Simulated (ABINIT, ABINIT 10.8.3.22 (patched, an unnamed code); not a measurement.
# LaAlH6 (R-3m): changed settings of a GW run in ABINIT

Aim: change inputs of a GW run on LaAlH6 (R-3m) and see what moves.

Program: ABINIT 10.8.3.22 (patched build). Level of theory: PBEsol and many-body steps on it, plane waves. Results are calculated unless marked as measured.

This is a report of a sequence of runs, with most program output left out.

## 1. The starting structure

The structure is trigonal, space group R-3m (No. 166). Conventional cell: a = 6.516 Å, b = 6.516 Å, c = 6.291 Å, α = 90.00°, β = 90.00°, γ = 120.00°. La has 12 H at 2.44 Å nearest. Nearest to Al lie 6 H at 1.72 Å. Nearest to H lie 1 Al at 1.72 Å and 5 H at 2.29 to 2.44 Å and 2 La at 2.44 Å. Farther neighbours are not listed.

Structure file:

```cif
data_structure
_symmetry_space_group_name_H-M 'R-3m:H'
_symmetry_Int_Tables_number 166
_cell_length_a 6.5160
_cell_length_b 6.5160
_cell_length_c 6.2914
_cell_angle_alpha 90.000
_cell_angle_beta 90.000
_cell_angle_gamma 120.000
_cell_volume 231.33
loop_
_atom_site_label
_atom_site_type_symbol
_atom_site_symmetry_multiplicity
_atom_site_Wyckoff_symbol
_atom_site_fract_x
_atom_site_fract_y
_atom_site_fract_z
_atom_site_occupancy
La1 La 3 b 0.00000 0.00000 0.50000 1
Al1 Al 3 a 0.00000 0.00000 0.00000 1
H1 H 18 h 0.43208 0.21604 0.50787 1
```

The cell and positions are those that the Materials Project relaxed with its own functionals (PBE, PBE+U or r2SCAN), kept fixed. Spin-orbit coupling is left out unless a step names it.

## 2. Screening, 2×2×2 mesh, 61 bands, screening to 114.3 eV

This step: ABINIT 10.8.3.22 (patched build); RPA screening on PBEsol, plane waves, norm-conserving pseudopotentials.

The RPA dielectric matrix is built and inverted for each q.

run.abi

```
acell 3*1.0 Angstrom
rprim 
  3.258000458606 1.881007441796 2.097130288200
  -3.258000458606 1.881007441796 2.097130288200
  -0.000000000000 -3.762014883593 2.097130288200
ntypat 3
znucl 57 13 1
natom 8
typat 1 2 3 3 3 3 3 3
xred 
  0.500000000000 0.500000000000 0.500000000000
  0.000000000000 0.000000000000 0.000000000000
  0.939950120000 0.291822870000 0.291822870000
  0.291822870000 0.939950120000 0.291822870000
  0.291822870000 0.291822870000 0.939950120000
  0.060049880000 0.708177130000 0.708177130000
  0.708177130000 0.060049880000 0.708177130000
  0.708177130000 0.708177130000 0.060049880000
pp_dirpath "pseudos"
pseudos "La.upf, Al.upf, H.upf"
ecut 50
ngkpt 2 2 2
nshiftk 1
shiftk 0 0 0
kptopt 1
chksymbreak 0
istwfk *1
occopt 1
irdwfk 1
optdriver 3
nband 61
ecuteps 4.2
inclvkb 2
awtr 1
symchi 1
indata_prefix "in"
outdata_prefix "out"
tmpdata_prefix "tmp"
```

Launch:

```
> abinit run.abi > log
```

Elapsed: 21 s, on 1 MPI rank of Arm Neoverse V1, shared host; peak memory 0.4 GiB.

This step gave:

- ε∞ with local fields, on this mesh, along the program's q direction: 8.105
- the same without local fields: 8.993
- plasma frequency: 18.91 eV
- plane waves in the screening matrix: 213

Local fields lower ε∞ by 10 %. On a Γ-centred mesh this coarse the value itself is usually too large, while a short band sum pulls it down.

## 3. Base

The self-energy is evaluated for the states that the input lists, and the levels follow from it, in one-shot runs by the linearised quasiparticle equation.

This step: G0W0 on PBEsol, plane waves, norm-conserving pseudopotentials.

run.abi, as its differences from that of step 2:

```diff
@@ -29,8 +29,19 @@
 irdwfk 1
-optdriver 3
+optdriver 4
 nband 61
+gwcalctyp 0
+ecutsigx 50
+symsigma 1
+nkptgw 3
+kptgw 
+  0.5000000000 0.0000000000 0.0000000000
+  0.0000000000 0.0000000000 0.0000000000
+  0.5000000000 0.5000000000 0.0000000000
+bdgw 
+  9 12
+  8 12
+  9 12
 ecuteps 4.2
-inclvkb 2
-awtr 1
-symchi 1
+irdscr 1
+ppmodel 1
 indata_prefix "in"
```

Launch:

```
> abinit run.abi > log
```

Elapsed: 15 s, on 1 MPI rank; peak memory 0.3 GiB.

Numbers from this step:

```yaml
g0w0_gap_on_the_points_computed: 3.303 eV
starting_gap_on_the_mesh: 2.302 eV
k_of_the_valence_top: 0.5, 0, 0
k_of_the_conduction_bottom: 0.5, 0.5, 0
z_at_the_valence_top: 0.78
z_at_the_conduction_bottom: 0.806
least_direct_g0w0_gap_on_the_computed_points: 3.977 eV
```

The gap on the mesh goes from 2.30 eV to 3.30 eV, a correction of +1.00 eV.

## 4. Smaller part of the screening matrix

run.abi, as its differences from that of step 3:

```diff
@@ -43,3 +43,3 @@
   9 12
-ecuteps 4.2
+ecuteps 1.1
 irdscr 1
```

Launch:

```
> abinit run.abi > log
```

Run time: 6.1 s. Hardware: 1 MPI rank; peak memory 0.24 GiB.

This step gave:

```yaml
g0w0_gap_on_the_points_computed: 3.248 eV
starting_gap_on_the_mesh: 2.302 eV
k_of_the_valence_top: 0.5, 0, 0
k_of_the_conduction_bottom: 0.5, 0.5, 0
z_at_the_valence_top: 0.809
z_at_the_conduction_bottom: 0.814
least_direct_g0w0_gap_on_the_computed_points: 3.936 eV
```

## 5. Exchange cutoff of one hartree

run.abi, as its differences from that of step 4:

```diff
@@ -32,3 +32,3 @@
 gwcalctyp 0
-ecutsigx 50
+ecutsigx 1
 symsigma 1
@@ -43,3 +43,3 @@
   9 12
-ecuteps 1.1
+ecuteps 4.2
 irdscr 1
```

Launch:

```
> abinit run.abi > log
```

It took 4.7 s on 1 MPI rank; peak memory 0.22 GiB.

The run ended normally, though the input holds a fault or crude settings.

The fault put into this input: exchange cutoff of one hartree. It printed a gap of 2.73 eV, an artefact of the input.

## 6. The runs together

Times are wall times on 1 MPI rank of Arm Neoverse V1, shared host, good to a factor of about two. A run's time includes the screening step that it read.

```
                                 run   mesh  bands  screening cutoff (eV)  DFT gap (eV)  gap on the mesh (eV)  direct (eV)  ε∞ used  time
                                base  2×2×2     61                  114.3         2.302                 3.303        3.977     8.10  36 s
smaller part of the screening matrix  2×2×2     61                   29.9         2.302                 3.248        3.936     8.10  27 s
```

## 7. Summary of results

```
base                                 : 3.303 eV
smaller part of the screening matrix : 3.248 eV
known limits                         : not at the basis limit; no spin-orbit coupling; coarse k mesh
```

In words: Smaller part of the screening matrix: −0.055 eV against base (keys changed: ecuteps). Bands and cutoff are finite, so the gap is not at the basis limit. The miss can reach some tenths of an eV and take either sign; the mesh is an error of its own. In the G0W0 runs levels were corrected at 3 k points alone, so a gap called «on the mesh» is the least over those, and an edge elsewhere would be missed. The 2×2×2 mesh is coarse for this cell, which bears on the long-range parts of exchange and screening. The many-body steps are scalar-relativistic: spin-orbit coupling is not in them.

[Paths, hosts, dates, memory and timing lines, banners, echoed tables and standing remarks are left out of the program output.]

[Logs are printed without paths, hosts, clocks, repeated set-up lines and the standing remarks that a program may print on its own settings, such as how far it seeks lower states.]

[Runs of the session that timed out or met a known fault of the program may be left out.]

[Hosts, paths, dates, database ids (printed as entryN), source tags and the programs' standing remarks are cut or masked in the printed files.]

[G0W0 gaps are taken among the corrected bands and points alone; a level outside them can change the order at an edge.]

[Where the unnamed code stands beside ABINIT at settings called matched, ABINIT's density can come from a denser mesh and the files from another edition; pairs whose starting gaps differed by over 0.03 eV were left out, so agreement reads better than it is.]
